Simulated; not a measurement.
# WSi2 with a W vacancy: unfolded bands, part 3 of 3

Aim: the bands of WSi2 with a W vacancy unfolded onto the small cell's zone, to see what the defect does to them. Spin–orbit coupling is left out of the bands throughout.

DFT, r2SCAN, plane-wave PAW, default files, scalar-relativistic.

So far. Step 2 (The host crystal): The run ends at a pressure of -1.18 GPa, with forces up to 0.071 eV/Å.

**4. Unfolding onto the small cell (continued)**

Shapes are the site's partial DOS without matrix elements, which overweights lines from ligand s bands. Emission peaks, by row:

```csv
line,energy (eV),height (%)
W L-beta5,-2.45,100
Si K-beta,-6,57.94
Si K-beta,-2.35,100
"Si K-beta, E along x",-10.15,21
"Si K-beta, E along x",-6,57.53
"Si K-beta, E along x",-2.3,101.4
"Si K-beta, E along y",-10.15,21
"Si K-beta, E along y",-6,57.53
"Si K-beta, E along y",-2.3,101.4
"Si K-beta, E along z",-8.8,34.63
"Si K-beta, E along z",-5.85,59.15
"Si K-beta, E along z",-2.4,98.09
"Si L2,3",-11.1,63.73
"Si L2,3",-9.35,100
"Si L2,3",-7.1,38.55
"Si L2,3",-4,46.75
"Si L2,3",-2.55,40.22
"Si L2,3",-0.35,14.67
```

Broadened DOS, unweighted empty DOS against E, zero at the Fermi level; read off at these points:

```
E (eV)  broadened DOS, unweighted empty DOS (states/eV/cell)
 -0.93                                                6.6e-4
 -0.82                                               0.00262
 -0.62                                                0.0277
 -0.53                                                0.0738
 -0.33                                                 0.360
 -0.23                                                 0.665
 -0.12                                                  1.10
 -0.03                                                  1.66
  0.07                                                  2.27
  0.17                                                  2.89
  0.28                                                  3.43
  0.47                                                  4.19
  0.57                                                  4.43
  0.78                                                  4.83
  0.88                                                  5.05
  0.97                                                  5.30
  1.18                                                  5.90
  1.27                                                  6.26
  1.38                                                  6.65
  1.57                                                  7.47
  1.68                                                  7.88
  1.88                                                  8.76
  1.98                                                  9.23
  2.08                                                  9.73
  2.27                                                  10.9
  2.38                                                  11.6
  2.48                                                  12.4
  2.67                                                  14.0
  2.77                                                  14.6
  2.98                                                  15.5
  3.08                                                  15.6
```

ELF in the ac plane at fractional y = 0.750, through the centre, with atoms of W and Si within 0.45 Å of it. It is the smooth field of the valence electrons, not physical close to the nuclei.

Ten even steps from '_' (0.01) to '@' (0.79), each cell a mean:
```
++++****++++****++++++********##**++
++##%%##==++%%%%**++**%%**--==####++
==**##==----**%%++==**##------++##++
::==++--==--==++--::++**--++==++**--
..--++++++++**==::..--####****##**::
..--**%%@@@@##++::..--##@@@@@@%%++::
--==++********++==----++##%%%%**==--
++++----------==++++------====----==
++----++####==--==++--....__....::==
==::++%%++**##----==::..________..--
--::**##::==%%------::__________..--
==--==##%%%%**--====--..________::==
++==::--++==::--++++--::::::::::::==
==++==========++++==--==++##**++----
::==**%%@@%%##++--::--**@@@@@@%%==::
..--**########==::..--##%%%%%%%%++::
..--++------==++::..==**++++==****::
--****--==--++##==--++**--==--++**==
++##%%**----##%%**++**%%++::--**##++
++**####++**####++++**####++**####++
==++++++++++++++++==++************++
```
Columns run along a (6.4 Å), rows up along c (7.8 Å). Atoms in or near the plane, at fractional coordinates: W at (0.25, 0.50), Si at (0.25, 0.17), Si at (0.75, 0.16), Si at (0.25, 0.83), Si at (0.75, 0.84).

Valence density in the ac plane at fractional y = 0.750, through the centre, with atoms of W and Si within 0.45 Å of it. It is the smooth field of the valence electrons, not physical close to the nuclei.

Values in e/Å³, 11 rows by 16 columns, each cell a mean:
```
0.3 0.3 0.4 0.4 0.3 0.4 0.3 0.3 0.3 0.3 0.4 0.4 0.4 0.4 0.3 0.3
0.2 0.3 0.4 0.2 0.1 0.3 0.4 0.2 0.2 0.3 0.4 0.2 0.1 0.3 0.4 0.2
0.2 0.2 0.3 0.4 0.3 0.4 0.3 0.2 0.2 0.2 0.3 0.3 0.3 0.4 0.3 0.2
0.2 0.3 0.3 0.4 0.5 0.4 0.3 0.2 0.2 0.2 0.2 0.2 0.2 0.2 0.2 0.2
0.2 0.4 1.1 2.8 3.2 2.0 0.6 0.3 0.2 0.1 0.1 0.1 0.0 0.1 0.1 0.1
0.2 0.5 2.4 4.9 4.8 4.0 1.1 0.3 0.2 0.1 0.0 0.0 0.0 0.0 0.1 0.1
0.2 0.3 0.7 1.7 2.0 1.1 0.4 0.3 0.2 0.1 0.1 0.1 0.1 0.1 0.1 0.2
0.2 0.2 0.3 0.4 0.4 0.4 0.3 0.2 0.2 0.2 0.2 0.3 0.3 0.2 0.2 0.2
0.2 0.2 0.3 0.3 0.2 0.3 0.3 0.2 0.2 0.3 0.4 0.3 0.2 0.3 0.3 0.2
0.2 0.3 0.4 0.3 0.2 0.3 0.4 0.3 0.2 0.3 0.4 0.2 0.2 0.3 0.4 0.3
0.3 0.3 0.3 0.3 0.3 0.3 0.3 0.3 0.3 0.3 0.3 0.4 0.4 0.4 0.3 0.3
```
Columns run along a (6.4 Å), rows up along c (7.8 Å). Atoms in or near the plane, at fractional coordinates: W at (0.25, 0.50), Si at (0.25, 0.17), Si at (0.75, 0.16), Si at (0.25, 0.83), Si at (0.75, 0.84).

Electrostatic potential energy in the ac plane at fractional y = 0.750, through the centre, with atoms of W and Si within 0.45 Å of it. With pseudopotentials it is smooth inside the atoms' cores, unlike the true potential.

Ten even steps from '0' (-49 eV) to '9' (19 eV), each cell a mean:
```
999888999999888899
998644789998544789
997201489997201489
986200489996200489
997422689997423689
998767899999877899
999888999999999999
998877899999999999
997423689999999999
985100379999999999
984000279999999999
986201479999999999
998655789999999999
999888999999999999
999888899999888999
998644789998645789
996201489997201489
996200489996100489
997422689997412589
998767899998767899
999988999999988999
```
Columns run along a (6.4 Å; values clipped at the 3rd and 97th percentile), rows up along c (7.8 Å). Atoms in or near the plane, at fractional coordinates: W at (0.25, 0.50), Si at (0.25, 0.17), Si at (0.75, 0.16), Si at (0.25, 0.83), Si at (0.75, 0.84).

Recipe: projected DOS times atomic cross section and asymmetry factor (linear light, 30° from the polarisation), occupied states only, Fermi edge at 300 K, a Lorentzian width of 0.1 eV growing by 0.03 eV per eV of binding energy, and a resolution of 0.6 eV. Curves are cut 10 eV under the photon energy, above any shell that the free atom's threshold puts out of reach, or at the lower edge of the window: 11.2 eV at 21.2 eV, 16.1 eV at 100 eV, 16.1 eV at 400 eV, 16.1 eV at 1486.7 eV and 16.1 eV at 9251.7 eV. A star in tables and legends marks shells that hold the states left over by the projection (1.8 % of the filled ones), a stand-in for orbitals that the files don't project on. Matrix elements of the solid and inelastic losses aren't modelled, nor non-dipole terms, which matter above 3 keV.

Share of each shell in the spectrum's area (%), by photon energy:

```csv
shell,21.2 eV,100 eV,400 eV,1486.7 eV,9251.7 eV
Si 3s,1.6,21.1,33.7,17.1,18.4
Si 3p,3.3,38.2,31.7,4.5,0.6
W 6s,0.0,0.4,1.5,1.5,7.2
W 5d,94.5,40.1,32.9,76.4,72.4
```

Cross sections used, in Mb an electron:

| shell | 21.2 eV | 100 eV | 400 eV | 1486.7 eV | 9251.7 eV |
| --- | --- | --- | --- | --- | --- |
| Si 3s | 0.13 | 0.076 | 0.0078 | 5.3e-4 | 4.8e-6 |
| Si 3p | 0.15 | 0.070 | 0.0038 | 8.8e-5 | 1.4e-7 |
| W 6s | 0.033 | 0.0091 | 0.0018 | 2.4e-4 | 9.4e-6 |
| W 5d | 5.5 | 0.074 | 0.0069 | 0.0015 | 1.2e-5 |

States with weight above 0.08 nearest the zero at Γ of the zone, within the window kept, -8.9 to 3.9 eV (levels that the program groups as degenerate share a row):

```
E (eV)  weight, total
 -3.44           0.98
 -3.31           0.48
 -2.98           0.35
 -2.59           1.15
 -1.80           0.34
 -1.57           0.41
 -0.86           0.18
  0.93           0.51
  2.39           0.14
  3.28           0.36
```

States with weight above 0.08 nearest the zero at X of the zone, within the window kept, -8.9 to 3.9 eV (levels that the program groups as degenerate share a row):

```
E (eV)  weight, total
 -2.98           0.77
 -1.80           0.10
 -1.55           0.98
  2.39           0.22
  3.23           0.21
  3.28           0.32
  3.44           0.34
  3.45           0.50
  3.49           0.17
  3.62           0.27
```

States with weight above 0.08 nearest the zero at P of the zone, within the window kept, -8.9 to 3.9 eV (levels that the program groups as degenerate share a row):

| E (eV) | weight, total |
| --- | --- |
| -2.86 | 0.47 |
| -2.79 | 0.49 |
| -2.46 | 0.14 |
| -2.23 | 0.88 |
| -2.21 | 0.58 |
| -2.07 | 0.10 |
| -1.25 | 0.17 |
| -0.67 | 0.17 |
| 0.78 | 0.49 |
| 1.34 | 0.31 |

States with weight above 0.08 nearest the zero at N of the zone, within the window kept, -8.9 to 3.9 eV (levels that the program groups as degenerate share a row):

```csv
E (eV),"weight, total"
-2.64,0.25
-2.46,0.41
-2.38,0.10
-1.53,0.12
-1.25,0.21
-1.06,0.18
-0.67,0.10
-0.22,0.25
-0.04,0.21
1.29,0.20
```

The largest force component on a free atom is 0.038 eV/Å, a little over the usual target of 0.03 eV/Å. At the Fermi level the DOS is 3.53 states/eV a cell, and on the broadened curves W 5d holds 50 % of the total there.

**5. What came out**

| Property | Result |
| --- | --- |
| least gap of the main run, on its meshes and path | under 0.05 eV or none |
| weight of the stored levels near the edges (6 eV each way at most) held by levels of under half a state | 62 %, in 26.3 levels a point |
| strongest listed peak within 13 eV of the zero, at 1486.7 eV | 2.4 eV binding, mostly W 5d |
| strongest listed peak within 13 eV of the zero, at 21.2 eV | 2.4 eV binding, mostly W 5d |
| W 5d centre of the filled part | -3.47 eV (5.4 states an atom) |

In words: In WSi2 with a W vacancy, 19 % of the unfolded weight of the stored levels near the edges (6 eV each way at most) lies in levels of weight 0.8 or more, which follow one band of the small cell, and 62 % in levels under 0.5 (counting the strongest levels, 40 or so a point); close or degenerate levels can share a band's weight without a visible splitting, and the cell has no clear gap on its mesh. At 21.2 eV the valence spectrum has its highest listed peak within 10.8 eV at 2.4 eV (W 5d). At 1486.7 eV the valence spectrum has its highest listed peak within 15.7 eV at 2.4 eV (W 5d). The shell named is the one with most of the intensity, cross sections included, not always the one with most states there. Spin–orbit coupling is left out, which matters for the heavy atoms here. Point labels of the unfolded spectra are those of the small cell's ideal zone; band tables of other cells use their own zones, and a strained cell shifts the points a little. One cell of 23 atoms and one direction of each star were sampled; over many such cells the split levels would merge into broadened bands.

Wall times in the study that this comes from, which may hold more runs than are used here (r2SCAN, cutoff 500 eV), all on 4 threads of AMD EPYC 7B13 (Zen 3), shared host:

| run | formula | atoms | k-mesh | wall time |
| --- | --- | --- | --- | --- |
| SCF | Si2W | 3 | 10×10×10 | 2.3 s |
| relaxation of atoms | Si16W7 | 23 | 6×6×4 | 54 s |
| SCF, states at listed k-points and DOS | Si16W7 | 23 | 6×6×4 | 58 s |

[Logs are printed without paths, hosts, clocks, repeated set-up lines and the standing remarks that a program may print on its own settings, such as how far it seeks lower states.]

[Hosts, paths, dates, database ids (printed as entryN), source tags and the programs' standing remarks are cut or masked in the printed files.]

[Maps of the electrostatic potential energy from the program leave out the sawtooth potential of an applied field or a dipole correction, so their vacuum need not be flat; work functions include it.]
